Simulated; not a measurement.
# TePb (Fm-3m): zone-centre modes under pressure, part 3 of 3

Aim: how do the optical modes of TePb (Fm-3m) move with volume?

DFT PBE, scalar-relativistic, plane waves, PAW; PAW set soft_1.

So far, mean high-frequency dielectric constant: step 4 (modes at rest) 26.6; step 6 (volume ratio 1.06) 24.5.

In doubt: the program warns that the response may not be converged on this k-mesh (step 8), which bears on the force constants and all frequencies.

## 7. Ground state of a member: 0.9 times the volume at rest

The cell is set to 0.9 times the volume at rest; symmetry leaves nothing else free, so this is a single point.

input.yaml reads:

```yaml
crystal:
  lattice:
    - [0.0, 3.1713524617, 3.1713524617]
    - [3.1713524617, 0.0, 3.1713524617]
    - [3.1713524617, 3.1713524617, 0.0]
  atoms:
    - { symbol: Te, position: [0.5, 0.5, 0.5] }
    - { symbol: Pb, position: [0.0, 0.0, 0.0] }
kpoints:
  mp_grid: { grid: [16, 16, 16] }
hamiltonian:
  xc: pbe
  pseudopotentials: { kind: paw, paw: { folder: soft_1 } }
scf:
  occupations: { method: gaussian, width: 0.02 }
output:
  forces: true
  stress: true
  eigenvalues: true
```

Launch:

```sh
> dft run input.yaml --threads 4 --pin off --max-ram 10240MiB --backend cpu --events-out ev --progress --plain --runs-dir out
```

Numbers of over 12 decimals in the logs are rounded to 6 here.

What it wrote:

```text
[...]
Crystal: 2 atoms, lattice volume = 63.792 Å³
Basis set: ecut = 420 eV, 1243 PW (Γ), exchange–correlation on 60×60×60 points (8 copies of the dense FFT grid, shifted against one another)
Bands: 19, of which v1, the nominal top of the filled ones, is band 15 counted from 1 (14 counted from 0)
Symmetry: 48 space group operations
[...]
k-points: 145 of 4096
[...]
--- Band table (eV; the first three rows and the last of 145) ---
  k-point 0: bands = [... 11 lower, 4.2578, 8.1384, 8.1384, 8.1384, 13.8476, 13.8476, 13.8476, 15.3944]
  k-point 1: bands = [... 11 lower, 4.1131, 8.1490, 8.1490, 8.2293, 13.5899, 13.6548, 13.6548, 15.3080]
  k-point 2: bands = [... 11 lower, 3.7269, 8.1813, 8.1813, 8.4553, 13.0239, 13.1964, 13.1964, 15.2162]
  k-point 144: bands = [... 11 lower, 1.5091, 5.5144, 5.5144, 9.2636, 11.3224, 14.9171, 14.9171, 16.7227]
[key lines of the parts left out:]
SCF converged after 7 iterations
Free energy (F): -18889.597118 eV
Fermi energy:    10.030447 eV
P = ⅓ Tr σ = 5.1518 GPa (51.518 kbar)
```

It took 1.5 s on 4 threads of INTEL XEON PLATINUM 8581C at 2.10GHz (Emerald Rapids), shared host; peak memory 0.52 GiB.

This step gave:

```yaml
pressure: 5.152 GPa
gap_on_the_k_mesh: 0.6071 eV
volume_per_atom: 31.90 Å³
```

The forces vanish by symmetry, at a pressure of 5.15 GPa.

## 8. Modes of this member: 0.9 times the volume at rest

The zone-centre modes follow for 0.9 times the volume at rest, with the response to a field.

input.yaml: that of step 7 with these lines changed.

```diff
@@ -14,6 +14,8 @@
 scf:
-  occupations: { method: gaussian, width: 0.02 }
+  occupations: { method: fixed }
 output:
-  forces: true
-  stress: true
   eigenvalues: true
+phonons:
+  method: dfpt
+  dielectric: true
+  rigid_motions: translations
```

What it wrote:

```text
[...]
Crystal: 2 atoms, lattice volume = 63.792 Å³
Basis set: ecut = 420 eV, 1243 PW (Γ), exchange–correlation on 60×60×60 points (8 copies of the dense FFT grid, shifted against one another)
Bands: 19, of which v1, the nominal top of the filled ones, is band 15 counted from 1 (14 counted from 0)
Symmetry: 48 space group operations
k-points: 349 of 4096 (irreducible under 8 space group operations, time reversal used)
[...]
optical modes at Γ + LO–TO along q̂ = [1.0000, 0.0000, 0.0000]:
      ω (cm⁻¹)  modes    IR ((D/Å)²/amu)
[...]
optical modes at Γ + LO–TO along q̂ = [0.0000, 1.0000, 0.0000]:
      ω (cm⁻¹)  modes    IR ((D/Å)²/amu)
         67.93      2            20.7543
        124.78      1            10.3771
  optical modes at Γ + LO–TO along q̂ = [0.0000, 0.0000, 1.0000]:
      ω (cm⁻¹)  modes    IR ((D/Å)²/amu)
         67.93      2            20.7543
        124.78      1            10.3771
[key lines of the parts left out:]
SCF converged after 8 iterations
Free energy (F): -18889.597118 eV
Fermi energy:    9.726905 eV
```

Wall time 67 s (4 threads); peak memory 2.6 GiB.

This step gave:

```yaml
sum_rule_residual_before_enforcement: 3.10e-4 eV/Å²
miss_of_the_charge_sum_rule: 0.008449 e
estimated_error_of_the_dielectric_tensor: 0.1286
estimated_error_of_the_born_charges: 0.02768 e
highest_optical_mode_at_the_zone_centre_no_lo_to_term: 67.93 cm⁻¹
lowest_optical_zone_centre_mode: 67.93 cm⁻¹
mean_high_frequency_dielectric_constant: 31.67
largest_born_charge_third_of_the_trace: -5.960 e
mean_static_dielectric_constant: 106.9
top_of_the_zone_centre_spectrum_with_the_field: 124.8 cm⁻¹
```

Without the LO-TO term. Patterns of degenerate modes are one choice out of their space. The modes at Γ (shares of kinetic energy by element, %):

| mode | frequency (cm⁻¹) | symmetry | Te % | Pb % |
| --- | --- | --- | --- | --- |
| 1 | 0.0 | acoustic | 38 | 62 |
| 2 | 0.0 | acoustic | 38 | 62 |
| 3 | 0.0 | acoustic | 38 | 62 |
| 4 | 67.9 | T1u | 62 | 38 |
| 5 | 67.9 | T1u | 62 | 38 |
| 6 | 67.9 | T1u | 62 | 38 |

Transverse modes. Lines of the infrared spectrum (strongest = 100):

| position (cm⁻¹) | label | relative intensity |
| --- | --- | --- |
| 68 | T1u | 100 |

The optical mode without the LO-TO term lies at 67.9 cm⁻¹.

The log warns of the k mesh: “the force constants stand on the 16×16×16 k-mesh, whose period is 11.37 times the interband length at k = (0.0000, 0.0000, -0.5000), direct gap 0.607 eV, under 14: take them and everything formed from them as unconverged”. So the frequencies of this run count as unconverged too.

## 9. The series together

The members are set side by side, also those not shown above.

Each row is one cell with its response, relaxed at fixed volume as far as symmetry leaves anything free; energies are extrapolated to zero smearing, and E0 is that at rest; imaginary frequencies occur in the series; shape and atoms are relaxed in each cell where symmetry leaves them free. State of the crystal along the series:

| volume ratio | V (Å³/atom) | pressure (GPa) | E - E0 (meV/atom) | gap on mesh (eV) | ε∞ | ε0 | largest Born charge in size, a third of the trace (e) | top mode with the field, highest of q along x, y and z (cm⁻¹) |
| --- | --- | --- | --- | --- | --- | --- | --- | --- |
| 0.9 | 31.9 | 5.152 | 51.79 | 0.6071 | 31.67 | 106.8 | 5.96 | 124.8 |
| 0.92 | 32.6 | 3.881 | 31.86 | 0.6608 | 30.26 | 120.2 | 5.9 | 121.2 |
| 0.94 | 33.31 | 2.745 | 17.24 | 0.7101 | 29.06 | 141.4 | 5.849 | 117.7 |
| 0.96 | 34.02 | 1.729 | 7.388 | 0.7553 | 28.01 | 178 | 5.805 | 114.3 |
| 0.98 | 34.73 | 0.8189 | 1.788 | 0.7967 | 27.11 | 252.5 | 5.769 | 111.1 |
| 0.99 | 35.09 | 0.4005 | 0.4421 | 0.816 | 26.69 | 327.3 | 5.752 | 109.5 |
| 1 | 35.44 | 0.004476 | 0 | 0.8344 | 26.59 | 480.1 | 5.761 | 107.8 |
| 1.02 | 36.15 | -0.7249 | 1.621 | 0.8686 | 25.61 | 26571 | 5.712 | 104.8 |
| 1.04 | 36.86 | -1.378 | 6.298 | 0.8997 | 24.99 | - | 5.689 | 101.8 |
| 1.06 | 37.57 | -1.963 | 13.71 | 0.9277 | 24.45 | - | 5.673 | 98.95 |

Without the LO-TO term; each mode is tracked from rest by its pattern, and modes that stay within 0.3 cm⁻¹ of each other stand once; imaginary frequencies occur in the series; shape and atoms are relaxed in each cell where symmetry leaves them free. Optical modes along the series:

| V (Å³/atom) | mode 4 T1u (cm⁻¹) |
| --- | --- |
| 31.9 | 67.93 |
| 32.6 | 60.81 |
| 33.31 | 53.36 |
| 34.02 | 45.36 |
| 34.73 | 36.39 |
| 35.09 | 31.27 |
| 35.44 | 25.36 |
| 36.15 | 3.25 |
| 36.86 | -24.03 |
| 37.57 | -33.52 |

## 10. Outcome

* members: 10
* highest optical mode at the zone centre (no LO-TO term), at rest: 25.36 cm⁻¹
* bulk modulus at rest: 38.5 GPa

**Reading.** The series spans -2.0 to 5.2 GPa, and the slope at rest gives a bulk modulus of 38 GPa. ε∞ is 26.59 at rest, with d ln ε∞ / d ln V = -1.35. A mode is imaginary at volume ratio 1.04 and 1.06, where this structure is not a minimum. One k mesh and one cutoff serve the ground states and modes of all volumes; the field response picks its own mesh. With the field response the log warns that the k mesh is coarse for the force constants too, so the frequencies are to be taken as unconverged. These are harmonic frequencies at zero temperature: anharmonic shifts, linewidths and thermal expansion are left out. Spin-orbit coupling is left out, which can matter for the heavy elements here. Only the zone centre was solved, so an instability at another wavevector cannot show here.

[Logs are printed without paths, hosts, clocks, repeated set-up lines and the standing remarks that a program may print on its own settings, such as how far it seeks lower states.]

[Hosts, paths, dates, database ids (printed as entryN), source tags and the programs' standing remarks are cut or masked in the printed files.]
